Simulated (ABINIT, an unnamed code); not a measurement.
## BaSnF6 (R-3): one start, several treatments of the self-energy

Aim: compare treatments of exchange, screening and correlation for the gap of BaSnF6 (R-3).

Main program and level: ABINIT 10.8.3; PBEsol and many-body steps on it, plane waves.

## 1. Starting point

The structure is trigonal, space group R-3 (No. 148). Conventional cell: a = 7.403 Å, b = 7.403 Å, c = 7.406 Å, α = 90.00°, β = 90.00°, γ = 120.00°. Nearest to Ba lie 12 F at 2.80 to 2.93 Å. Nearest to Sn lie 6 F at 1.98 Å. Nearest to F lie 1 Sn at 1.98 Å and 2 Ba at 2.80 to 2.93 Å. Farther neighbours and most contacts between anions are not listed.

The cell and positions are those that the Materials Project relaxed with its own functionals (PBE, PBE+U or r2SCAN), kept fixed. Spin-orbit coupling is left out unless a step names it.

## 2. Empty states on the mesh, 2×2×2 mesh, 245 bands

This step: ABINIT 10.8.3; DFT, PBEsol, plane waves, norm-conserving pseudopotentials.

The sums over transitions need many empty states on a uniform mesh; this step solves for them.

run.abi

```
acell 3*1.0 Angstrom
rprim 
  3.701286472037 2.136938740979 2.468737320700
  -3.701286472037 2.136938740979 2.468737320700
  0.000000000000 -4.273877481957 2.468737320700
ntypat 3
znucl 56 50 9
natom 8
typat 1 2 3 3 3 3 3 3
xred 
  0.000000000000 0.000000000000 0.000000000000
  0.500000000000 0.500000000000 0.500000000000
  0.270237980000 0.163880790000 0.569378450000
  0.569378450000 0.270237980000 0.163880790000
  0.836119210000 0.430621550000 0.729762020000
  0.430621550000 0.729762020000 0.836119210000
  0.729762020000 0.836119210000 0.430621550000
  0.163880790000 0.569378450000 0.270237980000
pp_dirpath "pseudos"
pseudos "Ba.upf, Sn.upf, F.upf"
ecut 36
ngkpt 2 2 2
nshiftk 1
shiftk 0 0 0
kptopt 1
chksymbreak 0
iscf -2
irdden 1
istwfk *1
nband 245
nbdbuf 22
tolwfr 1e-09
nstep 60
prtvol 0
indata_prefix "in"
outdata_prefix "out"
tmpdata_prefix "tmp"
```

Launch:

```console
$ OMP_NUM_THREADS=1 mpirun -n 4 abinit run.abi > log
```

Numbers of over 12 decimals in the logs are rounded to 6 here.

Output:

```text
.Version 10.8.3 of ABINIT. v10.8.2 released Aug 2026.

 Symmetries : space group R-3 (#148); Bravais hR (rhombohedral)
[... echo of the input left out ...]
== DATASET  1 ==================================================================
-   mpi_nproc: 4, omp_nthreads: 1 (-1 if OMP is not activated)

--- !DatasetInfo
iteration_state: {dtset: 1, }
dimensions: {natom: 8, nkpt: 4, mband: 245, nsppol: 1, nspinor: 1, nspden: 1, mpw: 8173, }
cutoff_energies: {ecut:  36.0, pawecutdg:  -1.0, }
[...]
2.85583    2.87703    2.87703    2.88518    2.88937    2.88937    2.94540    2.95445
   2.95445    2.95808    2.95808    2.97976    2.99507    3.01412    3.01414    3.04491
   3.06868    3.07085    3.08828    3.10692    3.11240
 prteigrs : prtvol=0 or 1, do not print more k-points.

== END DATASET(S) ==============================================================
================================================================================

 -outvars: echo values of variables after computation  --------
            nband         245
             nkpt           4
          spgroup         148
 [... the other variables as echoed above ...]

 Calculation completed.
```

Run time: 86 s. Hardware: 4 MPI ranks of Arm Neoverse V2, shared host; peak memory 0.53 GiB; 5.7 min of CPU time.

This step gave:

```yaml
gap: 5.296 eV
k_of_the_valence_top: 0.5, 0, 0
k_of_the_conduction_bottom: 0, 0, 0
least_direct_gap: 5.308 eV
k_points_computed: 4
lowest_point_of_the_top_converged_band_above_the_valence_top: 76.5113 eV
```

On this mesh the gap is 5.296 eV.

The density comes from a self-consistent run that is not shown.

## 3. Screening, 2×2×2 mesh, 110 bands, screening to 114.3 eV

The RPA dielectric matrix is built and inverted for each q.

This step: RPA screening on PBEsol, plane waves, norm-conserving pseudopotentials.

run.abi: that of step 2 with these lines changed.

```diff
@@ -26,10 +26,11 @@
 chksymbreak 0
-iscf -2
-irdden 1
 istwfk *1
-nband 245
-nbdbuf 22
-tolwfr 1e-09
-nstep 60
-prtvol 0
+occopt 1
+irdwfk 1
+optdriver 3
+nband 110
+ecuteps 4.2
+inclvkb 2
+awtr 1
+symchi 1
 indata_prefix "in"
```

Output:

```text
.Version 10.8.3 of ABINIT. v10.8.2 released Aug 2026.

 Symmetries : space group R-3 (#148); Bravais hR (rhombohedral)
[... echo of the input left out ...]
== DATASET  1 ==================================================================
-   mpi_nproc: 4, omp_nthreads: 1 (-1 if OMP is not activated)

--- !DatasetInfo
iteration_state: {dtset: 1, }
dimensions: {natom: 8, nkpt: 4, mband: 110, nsppol: 1, nspinor: 1, nspden: 1, mpw: 8173, }
cutoff_energies: {ecut:  36.0, pawecutdg:  -1.0, }
electrons: {nelect:   6.60000000E+01, charge:   0.00000000E+00, occopt:   1.00000000E+00, tsmear:   1.00000000E-02, }

 SCREENING: Calculation of the susceptibility and dielectric matrices

 Based on a program developped by R.W. Godby, V. Olevano, G. Onida, and L. Reining.
 Incorporated in ABINIT by V. Olevano, G.-M. Rignanese, and M. Torrent.
.Using double precision arithmetic ; gwpc =  8

[... cell and pseudopotentials left out ...]
--------------------------------------------------------------------------------

 ==== K-mesh for the wavefunctions ====
 Number of points in the irreducible wedge :     4
[... list of points left out ...]
 Together with  6 symmetry operations and time-reversal symmetry
 yields     8 points in the full Brillouin Zone.

 ==== Q-mesh for the screening function ====
 Number of points in the irreducible wedge :     4
[... list of points left out ...]
 Together with  6 symmetry operations and time-reversal symmetry
 yields     8 points in the full Brillouin Zone.

 setmesh: FFT mesh size selected  =    36x   36x   36
          total number of points  =        46656

 vcoul_init : cutoff-mode = AUXILIARY_FUNCTION
 q-points for optical limit:   1
     1)      0.000010    0.000020    0.000030

- screening: taking advantage of time-reversal symmetry
- Maximum band index for partially occupied states nbvw = 33
- Remaining bands to be divided among processors   nbcw = 77
- Number of bands treated by each node ~19

 Number of electrons calculated from density =   66.0000; Expected =   66.0000
 average of density, n =  0.083479
 r_s =    1.4194
 omega_plasma =   27.8704 [eV]

 calculating chi0 at frequencies [eV] :
  1    0.000000E+00    0.000000E+00
  2    0.000000E+00    2.787044E+01

--------------------------------------------------------------------------------
  q-point number  1        q = ( 0.000000, 0.000000, 0.000000) [r.l.u.]
--------------------------------------------------------------------------------
[... chi0 elements left out ...]
 For q-point:  0.000010 0.000020 0.000030
  dielectric constant =   2.4230
  dielectric constant without local fields =   2.6404

  Average fulfillment of the sum rule on Im[epsilon] for q-point    1 :     40.38  [%]
[... wings left out ...]
  q-point number  2        q = ( 0.500000, 0.000000, 0.000000) [r.l.u.]
--------------------------------------------------------------------------------
[... chi0 elements left out ...]
  Average fulfillment of the sum rule on Im[epsilon] for q-point    2 :     47.62  [%]

 [... 2 further q-points ...]
```

It took 31 s on 4 MPI ranks; peak memory 1.3 GiB.

Numbers from this step:

```yaml
eps_infinity_with_local_fields_on_this_mesh_along_the_program_s_q_direction: 2.423
the_same_without_local_fields: 2.640
plasma_frequency: 27.87 eV
plane_waves_in_the_screening_matrix: 335
```

Local fields lower ε∞ by 8 %. On a Γ-centred mesh this coarse the value itself is usually too large, while a short band sum pulls it down.

## 4. G0W0, Godby-Needs plasmon pole

The self-energy is evaluated for the states that the input lists, and the levels follow from it, in one-shot runs by the linearised quasiparticle equation.

This step: G0W0 on PBEsol, plane waves, norm-conserving pseudopotentials.

run.abi: that of step 3 with these lines changed.

```diff
@@ -29,8 +29,17 @@
 irdwfk 1
-optdriver 3
+optdriver 4
 nband 110
+gwcalctyp 0
+ecutsigx 36
+symsigma 1
+nkptgw 2
+kptgw 
+  0.5000000000 0.0000000000 0.0000000000
+  0.0000000000 0.0000000000 0.0000000000
+bdgw 
+  32 35
+  31 36
 ecuteps 4.2
-inclvkb 2
-awtr 1
-symchi 1
+irdscr 1
+ppmodel 1
 indata_prefix "in"
```

Output:

```text
.Version 10.8.3 of ABINIT. v10.8.2 released Aug 2026.

 Symmetries : space group R-3 (#148); Bravais hR (rhombohedral)
[... echo of the input left out ...]
== DATASET  1 ==================================================================
-   mpi_nproc: 4, omp_nthreads: 1 (-1 if OMP is not activated)

--- !DatasetInfo
iteration_state: {dtset: 1, }
dimensions: {natom: 8, nkpt: 4, mband: 110, nsppol: 1, nspinor: 1, nspden: 1, mpw: 8173, }
cutoff_energies: {ecut:  36.0, pawecutdg:  -1.0, }
electrons: {nelect:   6.60000000E+01, charge:   0.00000000E+00, occopt:   1.00000000E+00, tsmear:   1.00000000E-02, }

 SIGMA: Calculation of the GW corrections

 Based on a program developped by R.W. Godby, V. Olevano, G. Onida, and L. Reining.
 Incorporated in ABINIT by V. Olevano, G.-M. Rignanese, and M. Torrent.
.Using double precision arithmetic ; gwpc =  8

[... cell and pseudopotentials left out ...]
--------------------------------------------------------------------------------

 ==== K-mesh for the wavefunctions ====
 Number of points in the irreducible wedge :     4
[... list of points left out ...]
 Together with  6 symmetry operations and time-reversal symmetry
 yields     8 points in the full Brillouin Zone.

 ==== Q-mesh for screening function ====
 Number of points in the irreducible wedge :     4
[... list of points left out ...]
 Together with  6 symmetry operations and time-reversal symmetry
 yields     8 points in the full Brillouin Zone.

 vcoul_init : cutoff-mode = AUXILIARY_FUNCTION
 q-points for optical limit:   1
     1)      0.000010    0.000020    0.000030
 setmesh: FFT mesh size selected  =    50x   50x   50
          total number of points  =       125000

 Number of electrons calculated from density =   66.0000; Expected =   66.0000
 average of density, n =  0.083479
 r_s =    1.4194
 omega_plasma =   27.8704 [eV]

 === KS Band Gaps ===
  >>>> For spin  1
   Minimum direct gap =   5.3077 [eV], located at k-point      :   0.0000  0.0000  0.0000
   Fundamental gap    =   5.2959 [eV], Top of valence bands at :   0.5000  0.0000  0.0000
                                       Bottom of conduction at :   0.0000  0.0000  0.0000
 SIGMA fundamental parameters:
 PLASMON POLE MODEL  1
 number of plane-waves for SigmaX                 8173
 number of plane-waves for SigmaC and W            335
 number of plane-waves for wavefunctions          8173
 number of bands                                   110
 number of independent spin polarizations            1
 number of spinorial components                      1
 number of k-points in IBZ                           4
 number of q-points in IBZ                           4
 number of symmetry operations                       6
 number of k-points in BZ                            8
 number of q-points in BZ                            8
 number of frequencies for dSigma/dE                 9
 frequency step for dSigma/dE [eV]                0.25
 number of omega for Sigma on real axis              0
 max omega for Sigma on real axis  [eV]           0.00
 zcut for avoiding poles [eV]                     0.10

 EPSILON^-1 parameters (SCR file):
 dimension of the eps^-1 matrix on file            335
 dimension of the eps^-1 matrix used               335
 number of plane-waves for wavefunctions          8173
 number of bands                                   110
 number of q-points in IBZ                           4
 number of frequencies                               2
 number of real frequencies                          1
 number of imag frequencies                          1

 matrix elements of self-energy operator (all in [eV])

 Perturbative Calculation

--- !SelfEnergy_ee
iteration_state: {dtset: 1, }
kpoint     : [   0.500,    0.000,    0.000, ]
spin       : 1
KS_gap     :    6.419
QP_gap     :   10.427
Delta_QP_KS:    4.008
data: !SigmaeeData |
     Band     E0 <VxcDFT>   SigX SigC(E0)      Z dSigC/dE  Sig(E)    E-E0       E
       32   0.187 -22.587 -30.231   5.634   0.801  -0.249 -24.197  -1.610  -1.423
       33   0.323 -22.681 -30.379   5.673   0.802  -0.247 -24.305  -1.624  -1.300
       34   6.742 -18.621 -13.830  -1.989   0.851  -0.175 -16.236   2.385   9.127
       35   9.169 -11.620  -6.766  -2.738   0.878  -0.139  -9.762   1.858  11.027

--- !SelfEnergy_ee
iteration_state: {dtset: 1, }
kpoint     : [   0.000,    0.000,    0.000, ]
spin       : 1
KS_gap     :    5.308
QP_gap     :    8.960
Delta_QP_KS:    3.652
data: !SigmaeeData |
     Band     E0 <VxcDFT>   SigX SigC(E0)      Z dSigC/dE  Sig(E)    E-E0       E
       31   0.242 -22.696 -30.261   5.595   0.802  -0.247 -24.276  -1.580  -1.339
       32   0.242 -22.696 -30.261   5.595   0.802  -0.247 -24.276  -1.580  -1.339
       33   0.312 -22.543 -30.322   5.704   0.802  -0.248 -24.207  -1.664  -1.352
       34   5.619 -15.649 -11.132  -2.217   0.865  -0.157 -13.660   1.989   7.608
       35  10.112 -12.037  -6.792  -2.797   0.875  -0.143  -9.895   2.142  12.254
       36  10.112 -12.037  -6.792  -2.797   0.875  -0.143  -9.895   2.142  12.254

== END DATASET(S) ==============================================================
================================================================================

 -outvars: echo values of variables after computation  --------
           etotal      0.0000000000E+00
            nband         110
             nkpt           4
          spgroup         148
 [... the other variables as echoed above ...]

 Calculation completed.
```

Elapsed: 11 s, on 4 MPI ranks; peak memory 0.89 GiB.

Numbers from this step:

| Quantity | Value |
| --- | --- |
| G0W0 gap on the points computed | 8.908 eV |
| starting gap on the mesh | 5.296 eV |
| k of the valence top | 0.5, 0, 0 |
| k of the conduction bottom | 0, 0, 0 |
| Z at the valence top | 0.802 |
| Z at the conduction bottom | 0.865 |
| least direct G0W0 gap on the computed points | 8.947 eV |

The gap on the mesh goes from 5.30 eV to 8.91 eV, a correction of +3.61 eV.

## 5. G0W0, von der Linden-Horsch plasmon pole

run.abi: that of step 4 with these lines changed.

```diff
@@ -43,3 +43,3 @@
 irdscr 1
-ppmodel 1
+ppmodel 3
 indata_prefix "in"
```

Output:

```text
.Version 10.8.3 of ABINIT. v10.8.2 released Aug 2026.

 Symmetries : space group R-3 (#148); Bravais hR (rhombohedral)
[... echo of the input left out ...]
== DATASET  1 ==================================================================
-   mpi_nproc: 4, omp_nthreads: 1 (-1 if OMP is not activated)

--- !DatasetInfo
iteration_state: {dtset: 1, }
dimensions: {natom: 8, nkpt: 4, mband: 110, nsppol: 1, nspinor: 1, nspden: 1, mpw: 8173, }
cutoff_energies: {ecut:  36.0, pawecutdg:  -1.0, }
electrons: {nelect:   6.60000000E+01, charge:   0.00000000E+00, occopt:   1.00000000E+00, tsmear:   1.00000000E-02, }

 SIGMA: Calculation of the GW corrections

 Based on a program developped by R.W. Godby, V. Olevano, G. Onida, and L. Reining.
 Incorporated in ABINIT by V. Olevano, G.-M. Rignanese, and M. Torrent.
.Using double precision arithmetic ; gwpc =  8

[... cell and pseudopotentials left out ...]
--------------------------------------------------------------------------------

 ==== K-mesh for the wavefunctions ====
 Number of points in the irreducible wedge :     4
[... list of points left out ...]
 Together with  6 symmetry operations and time-reversal symmetry
 yields     8 points in the full Brillouin Zone.

 ==== Q-mesh for screening function ====
 Number of points in the irreducible wedge :     4
[... list of points left out ...]
 Together with  6 symmetry operations and time-reversal symmetry
 yields     8 points in the full Brillouin Zone.

 vcoul_init : cutoff-mode = AUXILIARY_FUNCTION
 q-points for optical limit:   1
     1)      0.000010    0.000020    0.000030
 setmesh: FFT mesh size selected  =    50x   50x   50
          total number of points  =       125000

 Number of electrons calculated from density =   66.0000; Expected =   66.0000
[...]
number of omega for Sigma on real axis              0
 max omega for Sigma on real axis  [eV]           0.00
 zcut for avoiding poles [eV]                     0.10

 EPSILON^-1 parameters (SCR file):
 dimension of the eps^-1 matrix on file            335
 dimension of the eps^-1 matrix used               335
 number of plane-waves for wavefunctions          8173
 number of bands                                   110
 number of q-points in IBZ                           4
 number of frequencies                               2
 number of real frequencies                          1
 number of imag frequencies                          1

 matrix elements of self-energy operator (all in [eV])

 Perturbative Calculation

--- !SelfEnergy_ee
iteration_state: {dtset: 1, }
kpoint     : [   0.500,    0.000,    0.000, ]
spin       : 1
KS_gap     :    6.419
QP_gap     :   10.825
Delta_QP_KS:    4.406
data: !SigmaeeData |
     Band     E0 <VxcDFT>   SigX SigC(E0)      Z dSigC/dE  Sig(E)    E-E0       E
       32   0.187 -22.587 -30.231   5.585   0.885  -0.130 -24.409  -1.823  -1.636
       33   0.323 -22.681 -30.379   5.634   0.885  -0.130 -24.508  -1.826  -1.503
       34   6.742 -18.621 -13.830  -1.949   0.908  -0.102 -16.042   2.579   9.322
[...]
--- !SelfEnergy_ee
iteration_state: {dtset: 1, }
kpoint     : [   0.000,    0.000,    0.000, ]
spin       : 1
KS_gap     :    5.308
QP_gap     :    9.236
Delta_QP_KS:    3.928
data: !SigmaeeData |
     Band     E0 <VxcDFT>   SigX SigC(E0)      Z dSigC/dE  Sig(E)    E-E0       E
[...]
35  10.112 -12.037  -6.792  -2.872   0.924  -0.082  -9.845   2.193  12.305
       36  10.112 -12.037  -6.792  -2.872   0.924  -0.082  -9.845   2.193  12.305

== END DATASET(S) ==============================================================
================================================================================

 -outvars: echo values of variables after computation  --------
           etotal      0.0000000000E+00
            nband         110
             nkpt           4
          spgroup         148
 [... the other variables as echoed above ...]

 Calculation completed.
```

Run time: 7 s. Hardware: 4 MPI ranks; peak memory 0.82 GiB; 28 s of CPU time.

Numbers from this step:

```yaml
g0w0_gap_on_the_points_computed: 9.174 eV
starting_gap_on_the_mesh: 5.296 eV
k_of_the_valence_top: 0.5, 0, 0
k_of_the_conduction_bottom: 0, 0, 0
z_at_the_valence_top: 0.885
z_at_the_conduction_bottom: 0.916
least_direct_g0w0_gap_on_the_computed_points: 9.21 eV
```

Against G0W0 in ABINIT (2×2×2 mesh, 110 bands, screening to 114.3 eV, Godby-Needs plasmon pole), the gap moves by +0.266 eV.

## 6. G0W0, Engel-Farid plasmon pole

run.abi: that of step 5 with these lines changed.

```diff
@@ -43,3 +43,3 @@
 irdscr 1
-ppmodel 3
+ppmodel 4
 indata_prefix "in"
```

Output:

```text
.Version 10.8.3 of ABINIT. v10.8.2 released Aug 2026.

 Symmetries : space group R-3 (#148); Bravais hR (rhombohedral)
[... echo of the input left out ...]
== DATASET  1 ==================================================================
-   mpi_nproc: 4, omp_nthreads: 1 (-1 if OMP is not activated)

--- !DatasetInfo
iteration_state: {dtset: 1, }
dimensions: {natom: 8, nkpt: 4, mband: 110, nsppol: 1, nspinor: 1, nspden: 1, mpw: 8173, }
cutoff_energies: {ecut:  36.0, pawecutdg:  -1.0, }
[...]
Band     E0 <VxcDFT>   SigX SigC(E0)      Z dSigC/dE  Sig(E)    E-E0       E
[...]
35  10.112 -12.037  -6.792  -2.812   0.884  -0.131  -9.886   2.151  12.263
       36  10.112 -12.037  -6.792  -2.812   0.884  -0.131  -9.886   2.151  12.263

== END DATASET(S) ==============================================================
================================================================================

 -outvars: echo values of variables after computation  --------
           etotal      0.0000000000E+00
            nband         110
             nkpt           4
          spgroup         148
 [... the other variables as echoed above ...]

 Calculation completed.
```

It took 7 s on 4 MPI ranks; peak memory 0.82 GiB.

This step gave:

```yaml
g0w0_gap_on_the_points_computed: 8.941 eV
starting_gap_on_the_mesh: 5.296 eV
k_of_the_valence_top: 0.5, 0, 0
k_of_the_conduction_bottom: 0, 0, 0
least_direct_g0w0_gap_on_the_computed_points: 8.981 eV
```

Against G0W0 in ABINIT (2×2×2 mesh, 110 bands, screening to 114.3 eV, Godby-Needs plasmon pole), the gap moves by +0.033 eV.

(Part 1 of 2 ends here.)

[Paths, hosts, dates, memory and timing lines, banners, echoed tables and standing remarks are left out of the program output.]

[Logs are printed without paths, hosts, clocks, repeated set-up lines and the standing remarks that a program may print on its own settings, such as how far it seeks lower states.]

[Runs of the session that timed out or met a known fault of the program may be left out.]

[Hosts, paths, dates, database ids (printed as entryN), source tags and the programs' standing remarks are cut or masked in the printed files.]

[G0W0 gaps are taken among the corrected bands and points alone; a level outside them can change the order at an edge.]

[Where the unnamed code stands beside ABINIT at settings called matched, ABINIT's density can come from a denser mesh and the files from another edition; pairs whose starting gaps differed by over 0.03 eV were left out, so agreement reads better than it is.]
